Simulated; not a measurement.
**Polarisability and absorbance of two-dimensional ZnBr2 (model structure)**

A sheet has no bulk dielectric constant, so the results for ZnBr2 (model structure) are given per area. The structure is a model built here, which may or may not match a known phase.

Calculated with an electronic-structure code; DFT, PBE, plane-wave PAW, default files, scalar-relativistic, independent-particle optical response without local fields.

### 1. The starting structure

The cell holds 3 atoms: 2 Br and 1 Zn. Its edges and angles: a = 4.068 Å, b = 4.068 Å, c = 29.665 Å, α = 90.0°, β = 90.0°, γ = 90.0°. All Cl replaced by Br in a single layer of ZnCl2. Vacuum lies along c. The height across the vacuum is the one that the program set for its solve, not the one typed.

### 2. Relaxation

Spectra hang on bond lengths, so the cell is first brought to its minimum.

This step: DFT, PBE, plane-wave PAW, default files, scalar-relativistic, relaxation.

Input file input.yaml:

```yaml
crystal:
  lattice:
    - [4.06773006, 0.0, 0.0]
    - [0.0, 4.06773006, 0.0]
    - [0.0, 0.0, 18.6675]
  atoms:
    - { symbol: Br, position: [0.5, 0.0, 0.57854864] }
    - { symbol: Br, position: [0.0, 0.5, 0.42145136] }
    - { symbol: Zn, position: [0.0, 0.0, 0.5] }
  periodic: [true, true, false]
kpoints:
  mp_grid: { grid: [6, 6, 1] }
scf:
  occupations: { method: fermi_dirac, width: 0.05 }
hamiltonian:
  xc: pbe
  pseudopotentials: { kind: paw }
output:
  forces: true
  stress: true
relax:
  f_tol: 0.02
  max_steps: 50
  cell: {}
```

Launch:

```console
> dft run input.yaml --threads 4 --pin off --max-ram 8192MiB --backend cpu --events-out ev --progress --plain --runs-dir out
```

Numbers of over 12 decimals in the logs are rounded to 6 here.

Log:

```text
Warning: crystal.periodic: the lattice vector that does not repeat stood 0.000° off the slab's normal, 18.668 Å along it as the deck builds it. The run solves the slab on a vector along the normal, 29.665 Å long, with every atom where it was (on the deck's vector they left 15.73 Å outside them, and the widest stretch free of ions among them is 1.47 Å). A fractional position that the run reports is one of the run's ce [...]
crystal.periodic: the lattice vector that does not repeat stood 0.000° off the slab's normal, 18.668 Å along it as the deck builds it. The run solves the slab on a vector along the normal, 29.665 Å long, with every atom where it was (on the deck's vector they left 15.73 Å outside them, and the widest stretch free of ions among them is 1.47 Å). A fractional position that the run reports is one of the run's cell, which [...]
Engine: dft, x86_64-unknown-linux-gnu
Pseudopotentials: kind: paw
Pseudopotential: Br, paw, valence charge 7, recommended cutoff 420 eV (normal), Br.paw
Pseudopotential: Zn, paw, valence charge 12, recommended cutoff 420 eV (normal), Zn.paw
Functional definition: PBE
  parameter kappa = 0.804
  parameter beta = 0.066725
  exchange = pbe_x(kappa = kappa, mu = beta*pi^2/3)
  correlation = pbe_c(beta = beta)
Crystal: 3 atoms, lattice volume = 490.854 Å³
Basis set: ecut = 420 eV, 9635 PW (Γ), exchange–correlation on 60×60×400 points (8 copies of the dense FFT grid, shifted against one another)
Bands: 17, of which v1, the nominal top of the filled ones, is band 13 counted from 1 (12 counted from 0)
Symmetry: 8 space group operations
Space group: P-4m2 (ITA 115), of the structure as read, at distance tolerance 7.9e-5 Å
k-points: 10 of 36
Non-local potential: Br, projectors of the file, l = 0: 2, l = 1: 2, l = 2: 2
Non-local potential: Zn, projectors of the file, l = 0: 2, l = 1: 2, l = 2: 3, l = 3: 1
PAW form: soft (Blöchl's): semilocal exchange-correlation on the pseudo side does not see the compensation charge
PAW one-centre angular grid: Br, 110 points (default); XC on 64 Gauss nodes
PAW one-centre angular grid: Zn, 590 points (default); XC on 64 Gauss nodes
Initial density: superposition of atomic densities (neutral atoms: chi_scale 0, normalization atom), corrected by the library's trained network
Initial wavefunctions: pseudopotential atomic-orbital guess
Functional: x = pbe(κ = 0.804, μ = 0.219515), c = pbe(β = 0.066725)
SCF iter   1: F=—  HF=-8888.042886 eV  |F-HF|=—  |Δ(HF+E_count)|=         —  Δρ=2.59e-4  dr2=6.29e-4  ethr=1.77e-3  ⟨swp⟩=12.5  Hψ=1448  notcnv=0
preconditioner: auto → Resta (q_TF=auto, 1.672 Å⁻¹)  ε∞=1.6  [insulator: Δε(μ)=3.140 eV  Ē_g=11.111 eV  σ=0.050 eV  W_gap=1.00  n_scr=42 (ndim 8)  ℏωp=8.5 eV  f_vac=0.779  D(μ)=0.00/eV (n_scr^D=0)  ε∞_Penn≈1.6  vacuum switching on, ρ_ref=9.0e-3 e/Å³]
SCF iter   2: F=—  HF=-8888.044487 eV  |F-HF|=—  |Δ(HF+E_count)|=   1.60e-3  Δρ=1.93e-4  dr2=4.68e-4  ethr=2.42e-6  ⟨swp⟩=4.2  Hψ=590  notcnv=0
SCF iter   3: F=—  HF=-8888.044518 eV  |F-HF|=—  |Δ(HF+E_count)|=   3.10e-5  Δρ=1.04e-4  dr2=6.53e-5  ethr=1.80e-6  ⟨swp⟩=2.0  Hψ=234  notcnv=0
SCF iter   4: F=—  HF=-8888.044712 eV  |F-HF|=—  |Δ(HF+E_count)|=   1.94e-4  Δρ=4.38e-5  dr2=1.34e-5  ethr=2.51e-7  ⟨swp⟩=2.2  Hψ=336  notcnv=0
SCF iter   5: F=—  HF=-8888.044711 eV  |F-HF|=—  |Δ(HF+E_count)|=   1.37e-6  Δρ=2.47e-5  dr2=5.44e-6  ethr=5.16e-8  ⟨swp⟩=2.8  Hψ=302  notcnv=0
SCF iter   6: F=—  HF=-8888.044710 eV  |F-HF|=—  |Δ(HF+E_count)|=   8.67e-7  Δρ=6.18e-6  dr2=3.29e-7  ethr=2.09e-8  ⟨swp⟩=2.1  Hψ=279  notcnv=0
SCF iter   7: F=-8888.044710 eV  HF=-8888.044710 eV  |F-HF|=6.18e-8  |Δ(HF+E_count)|=   6.61e-8  Δρ=2.36e-6  dr2=7.88e-8  ethr=3.85e-10  ⟨swp⟩=6.0  Hψ=829  notcnv=0
SCF 1 converged in 7 iterations: F = -8888.044710 eV  dr2 = 7.88e-8
  greatest PAW one-centre occupation: 0.986 electrons in one spin orbital (limit 2), on the Zn atom at site 2 (counted from 0), in its partial waves of l = 2
relax step   1: F+E_penalty+E_count = -8888.04470956 eV  Δ(F+E_penalty+E_count) = +0.000e0 eV  max|allowed force component| = 2.797e-1 eV/Å  Δτ_max = 0.0000 Å  P = -1.305 N/m  Ω = 490.854 Å³  fix = [c, alpha, beta]  reactions: c +0.000 N/m  (7 SCF iters, dr2 threshold 1.00e-7 eV, accepted)
Crystal: 3 atoms, lattice volume = 480.826 Å³
Basis set: ecut = 420 eV, 9427 PW (Γ), exchange–correlation on 60×60×400 points (8 copies of the dense FFT grid, shifted against one another)
Initial density: handed on by an earlier stage of this run
Initial wavefunctions: those handed on with the density
iter 1 solved again at ethr=7.69e-6 eV; its pass at ethr=3.10e-3 eV (dr2=2.00e-3 eV) is discarded
SCF iter   1: F=—  HF=-8888.076303 eV  |F-HF|=—  |Δ(HF+E_count)|=         —  Δρ=5.80e-4  dr2=1.94e-3  ethr=7.69e-6  ⟨swp⟩=3.2  Hψ=1441  notcnv=0
preconditioner: auto → Resta (q_TF=auto, 1.678 Å⁻¹)  ε∞=1.6  [insulator: Δε(μ)=3.292 eV  Ē_g=11.247 eV  σ=0.050 eV  W_gap=1.00  n_scr=34 (ndim 8)  ℏωp=8.6 eV  f_vac=0.780  D(μ)=0.00/eV (n_scr^D=0)  ε∞_Penn≈1.6  vacuum switching on, ρ_ref=9.2e-3 e/Å³]
SCF iter   2: F=—  HF=-8888.075862 eV  |F-HF|=—  |Δ(HF+E_count)|=   4.42e-4  Δρ=2.70e-4  dr2=1.93e-4  ethr=7.46e-6  ⟨swp⟩=2.0  Hψ=223  notcnv=0
SCF iter   3: F=—  HF=-8888.075882 eV  |F-HF|=—  |Δ(HF+E_count)|=   2.03e-5  Δρ=8.47e-5  dr2=2.55e-5  ethr=7.41e-7  ⟨swp⟩=2.7  Hψ=318  notcnv=0
SCF iter   4: F=—  HF=-8888.075889 eV  |F-HF|=—  |Δ(HF+E_count)|=   6.45e-6  Δρ=5.21e-5  dr2=8.18e-6  ethr=9.82e-8  ⟨swp⟩=2.0  Hψ=282  notcnv=0
SCF iter   5: F=-8888.075886 eV  HF=-8888.075886 eV  |F-HF|=1.30e-7  |Δ(HF+E_count)|=   2.84e-6  Δρ=9.09e-6  dr2=2.95e-7  ethr=1.15e-9  ⟨swp⟩=5.3  Hψ=1032  notcnv=0
SCF 2 converged in 5 iterations: F = -8888.075886 eV  dr2 = 2.95e-7
relax step   2: F+E_penalty+E_count = -8888.07588588 eV  Δ(F+E_penalty+E_count) = -3.118e-2 eV  max|allowed force component| = 1.258e-2 eV/Å  Δτ_max = 0.0376 Å  P = -0.611 N/m  Ω = 480.826 Å³  energy of the carried Pulay correction = +3.989e-4 eV  fix = [c, alpha, beta]  reactions: c -0.000 N/m  (5 SCF iters, dr2 threshold 3.00e-7 eV, accepted)
Crystal: 3 atoms, lattice volume = 468.063 Å³
Basis set: ecut = 420 eV, 9171 PW (Γ), exchange–correlation on 60×60×400 points (8 copies of the dense FFT grid, shifted against one another)
iter 1 solved again at ethr=1.74e-6 eV; its pass at ethr=3.10e-3 eV (dr2=4.54e-4 eV) is discarded
SCF iter   1: F=—  HF=-8888.088699 eV  |F-HF|=—  |Δ(HF+E_count)|=         —  Δρ=3.32e-4  dr2=5.31e-4  ethr=1.74e-6  ⟨swp⟩=4.3  Hψ=1564  notcnv=0
preconditioner: auto → Resta (q_TF=auto, 1.685 Å⁻¹)  ε∞=1.6  [insulator: Δε(μ)=3.377 eV  Ē_g=11.298 eV  σ=0.050 eV  W_gap=1.00  n_scr=34 (ndim 8)  ℏωp=8.8 eV  f_vac=0.778  D(μ)=0.00/eV (n_scr^D=0)  ε∞_Penn≈1.6  vacuum switching on, ρ_ref=9.3e-3 e/Å³]
SCF iter   2: F=—  HF=-8888.088640 eV  |F-HF|=—  |Δ(HF+E_count)|=   5.88e-5  Δρ=1.67e-4  dr2=1.23e-4  ethr=1.74e-6  ⟨swp⟩=1.6  Hψ=248  notcnv=0
SCF iter   3: F=—  HF=-8888.088669 eV  |F-HF|=—  |Δ(HF+E_count)|=   2.83e-5  Δρ=3.60e-5  dr2=1.01e-5  ethr=4.71e-7  ⟨swp⟩=2.5  Hψ=312  notcnv=0
SCF iter   4: F=—  HF=-8888.088668 eV  |F-HF|=—  |Δ(HF+E_count)|=   1.00e-6  Δρ=1.67e-5  dr2=9.87e-7  ethr=3.90e-8  ⟨swp⟩=2.8  Hψ=363  notcnv=0
SCF iter   5: F=-8888.088667 eV  HF=-8888.088668 eV  |F-HF|=1.55e-7  |Δ(HF+E_count)|=   6.58e-8  Δρ=8.06e-6  dr2=1.72e-7  ethr=1.15e-9  ⟨swp⟩=6.5  Hψ=835  notcnv=0
SCF 3 converged in 5 iterations: F = -8888.088667 eV  dr2 = 1.72e-7
relax step   3: F+E_penalty+E_count = -8888.08866748 eV  Δ(F+E_penalty+E_count) = -1.278e-2 eV  max|allowed force component| = 8.098e-2 eV/Å  Δτ_max = 0.0124 Å  P = -0.208 N/m  Ω = 468.063 Å³  energy of the carried Pulay correction = +9.188e-4 eV  fix = [c, alpha, beta]  reactions: c -0.000 N/m  (5 SCF iters, dr2 threshold 3.00e-7 eV, accepted)
[...]
relax step   4: F+E_penalty+E_count = -8888.09565294 eV  Δ(F+E_penalty+E_count) = -6.985e-3 eV  max|allowed force component| = 2.743e-2 eV/Å  Δτ_max = 0.0364 Å  P = +0.059 N/m  Ω = 453.655 Å³  energy of the carried Pulay correction = +1.523e-3 eV  fix = [c, alpha, beta]  reactions: c +0.000 N/m  (6 SCF iters, dr2 threshold 3.00e-7 eV, accepted)
[...]
relax step   5: F+E_penalty+E_count = -8888.09576475 eV  Δ(F+E_penalty+E_count) = -1.118e-4 eV  max|allowed force component| = 2.876e-4 eV/Å  Δτ_max = 0.0039 Å  P = -0.001 N/m  Ω = 454.004 Å³  energy of the carried Pulay correction = +1.508e-3 eV  fix = [c, alpha, beta]  reactions: c -0.000 N/m  (5 SCF iters, dr2 threshold 4.70e-8 eV, accepted)
Basis set: ecut = 420 eV, 8963 PW (Γ), exchange–correlation on 54×54×400 points (8 copies of the dense FFT grid, shifted against one another)
Initial wavefunctions: pseudopotential atomic-orbital guess (no wavefunctions were taken with the density)
iter 1 solved again at ethr=1.55e-6 eV; its pass at ethr=3.10e-3 eV (dr2=4.04e-4 eV) is discarded
SCF iter   1: F=—  HF=-8888.094167 eV  |F-HF|=—  |Δ(HF+E_count)|=         —  Δρ=4.02e-5  dr2=2.02e-6  ethr=1.55e-6  ⟨swp⟩=4.3  Hψ=2083  notcnv=0
eigensolver tolerance schedule: the retry pair's looser diagonalisation over-reported the residual by 198.57 of it (diagonalisation noise at 0.11 of the residual, at the tolerance the schedule requests for it); recorded, not acted on — ethr = c·dr2/N_el stays at c = 1.0e-1
preconditioner: auto → Resta (q_TF=auto, 1.694 Å⁻¹)  ε∞=1.6  [insulator: Δε(μ)=3.386 eV  Ē_g=11.299 eV  σ=0.050 eV  W_gap=1.00  n_scr=34 (ndim 8)  ℏωp=8.9 eV  f_vac=0.775  D(μ)=0.00/eV (n_scr^D=0)  ε∞_Penn≈1.6  vacuum switching on, ρ_ref=9.3e-3 e/Å³]
SCF iter   2: F=—  HF=-8888.094220 eV  |F-HF|=—  |Δ(HF+E_count)|=   5.26e-5  Δρ=5.06e-5  dr2=5.46e-6  ethr=7.78e-9  ⟨swp⟩=3.5  Hψ=419  notcnv=0
SCF iter   3: F=—  HF=-8888.094221 eV  |F-HF|=—  |Δ(HF+E_count)|=   3.83e-7  Δρ=8.22e-6  dr2=2.37e-7  ethr=7.78e-9  ⟨swp⟩=2.1  Hψ=274  notcnv=0
SCF iter   4: F=—  HF=-8888.094220 eV  |F-HF|=—  |Δ(HF+E_count)|=   2.79e-7  Δρ=1.58e-6  dr2=1.82e-8  ethr=9.10e-10  ⟨swp⟩=2.4  Hψ=292  notcnv=0
SCF iter   5: F=—  HF=-8888.094220 eV  |F-HF|=—  |Δ(HF+E_count)|=   1.50e-9  Δρ=6.43e-7  dr2=6.19e-10  ethr=6.98e-11  ⟨swp⟩=3.4  Hψ=364  notcnv=0
SCF iter   6: F=—  HF=-8888.094220 eV  |F-HF|=—  |Δ(HF+E_count)|=   1.61e-9  Δρ=1.60e-7  dr2=4.32e-11  ethr=2.38e-12  ⟨swp⟩=2.2  Hψ=298  notcnv=0
SCF iter   7: F=-8888.094220 eV  HF=-8888.094220 eV  |F-HF|=2.91e-11  |Δ(HF+E_count)|=  1.60e-10  Δρ=2.82e-8  dr2=1.18e-12  ethr=1.00e-12  ⟨swp⟩=8.0  Hψ=1073  notcnv=0
SCF 6 converged in 7 iterations: F = -8888.094220 eV  dr2 = 1.18e-12
relax step   6: F+E_penalty+E_count = -8888.09422023 eV  Δ(F+E_penalty+E_count) = +1.545e-3 eV  max|allowed force component| = 2.937e-4 eV/Å  Δτ_max = 0.0000 Å  P = -0.001 N/m  Ω = 454.004 Å³  fix = [c, alpha, beta]  reactions: c -0.000 N/m  stress off target by 5.18e-4 N/m on what of the cell is left free  SCF on the basis re-selected at this cell (its energy is not comparable with the rows above)  (7 SCF iters)
basis re-selected at this cell: Δ(F+E_penalty+E_count) = +1.545e-3 eV, ΔP = +0.000 N/m vs the last step (what re-selecting the basis moved, of the pressure what is left beyond the Pulay correction that the steps carried, after the strain that the cell walked since its last selection, with what the two solves' SCF thresholds leave and, on support functions, any second-order correction that the steps lacked; it is no measure of the basis error at this ecutwfc). The dense FFT grid was sized anew with the basis: this SCF ran on 27×27×200 points, the steps before it on 30×30×200, so part of this shift can come from that change (see relax.cell in the input reference). [rest of the remark cut]
SCF converged after 7 iterations
Free energy (F): -8888.094220 eV
Harris-Foulkes:  -8888.094220 eV  (|F-HF|=2.91e-11)
Internal energy: -8888.094220 eV  (E = F + TS)
E sigma→0 (E₀):  -8888.094220 eV
Fermi energy:    -5.236292 eV
--- Per-component energies (eV) ---
  E_band       = -307.994185
  E_kinetic    = 395.711429
  E_local      = -26720.919171  (includes V_loc(G=0)·N_el)
  E_nonlocal   = 757.415481
  E_hartree    = 12970.524734
  E_xc         = -664.008795
  E_vxc        = -256.235254  (∫ρ·V_xc dr)
  E_paw        = -6324.097679  (= ΣΔE_a)
  E_vpaw       = -425.015823  (= ΣTr[D̂ρ^β])
  E_aug_tail   = -0.000347  (compensation charges beyond the density's cutoff)
  E_ewald      = 10697.280127
  E_smearing   = -0.000000  (= −TS)
  E_closure    = 0.000000  (closes the sum)
  Σ components = -8888.094220   (vs F -8888.094220, Δ=0.00e0)
--- Forces (eV/Å), atoms counted from 1 ---
  atom   1  Br    -0.00000000    -0.00000000     0.00029370
  atom   2  Br    -0.00000000    -0.00000000    -0.00029370
  atom   3  Zn     0.00000000     0.00000000     0.00000000
  max |Σ_I F_I| component: 2.19e-16 eV/Å
--- 2D stress c σ (N/m, compression-positive) ---
       -0.000518       0.000000      -0.000000
        0.000000      -0.000518       0.000000
       -0.000000       0.000000      -0.000000
  P = ½ c Tr σ = -0.0005 N/m
--- Relaxed structure (5 steps of the walk, 5 accepted, 1 SCFs on fresh bases) ---
  F+E_penalty+E_count = -8888.09422023 eV   max|allowed force component| = 2.937e-4 eV/Å   (the final SCF, on the basis selected at the relaxed cell)
  cell:  # Å, volume = 454.0044 Å³
    - [3.912066, 0.0, 0]
    - [0.0, 3.912066, 0.0]
    - [0, 0.0, 29.665227]
  atoms:
    - { symbol: Br, position: [0.5, 0.0, 0.364574] }
    - { symbol: Br, position: [0, 0.5, 0.264698] }
    - { symbol: Zn, position: [0, 0.0, 0.314636] }
```

Wall time 4.9 s (4 threads of AMD EPYC 9R45, shared host); peak memory 0.69 GiB; 17 s of CPU time.

With the open boundary the program solves in a cell lengthened to 29.7 Å along the normal; volumes below are of that cell.

Step by step:

| step | energy less that of the first step (eV) | largest force component (eV/Å) | volume (Å³) |
| --- | --- | --- | --- |
| 1 | 0.0000 | 0.2797 | 490.85 |
| 2 | -0.0312 | 0.0126 | 480.83 |
| 3 | -0.0440 | 0.0810 | 468.06 |
| 4 | -0.0509 | 0.0274 | 453.66 |
| 5 | -0.0511 | 0.0003 | 454.00 |
| 6* | -0.0495 | 0.0003 | 454.00 |

Relaxation steps marked * repeat the geometry before them on a plane-wave basis chosen anew for their cell, so energy and pressure can jump there.

Forces are held to the 8 operations that the run works with; a distortion that breaks them can't arise in this run.

| cell as run | before | after | change |
| --- | --- | --- | --- |
| a (Å) | 4.068 | 3.912 | -3.8 % |
| b (Å) | 4.068 | 3.912 | -3.8 % |

The atoms that moved most (Å, along periodic axes as changes of fractional coordinates times the final cell, across vacuum about the mean position):

| atom | dx | dy | dz | length |
| --- | --- | --- | --- | --- |
| Br1 | 0.000 | 0.000 | 0.015 | 0.015 |
| Br2 | 0.000 | 0.000 | -0.015 | 0.015 |

Final coordinates:

```xyz
3
Lattice="3.9121 0.0000 0.0000 0.0000 3.9121 0.0000 0.0000 0.0000 29.6652" Properties=species:S:1:pos:R:3
Br    1.9560    0.0000   10.8152
Br    0.0000    1.9560    7.8523
Zn    0.0000    0.0000    9.3338
```

The relaxation ends with a largest force component of 2.9e-4 eV/Å.

[end of part 1 of 2]

[Logs are printed without paths, hosts, clocks, repeated set-up lines and the standing remarks that a program may print on its own settings, such as how far it seeks lower states.]

[Hosts, paths, dates, database ids (printed as entryN), source tags and the programs' standing remarks are cut or masked in the printed files.]
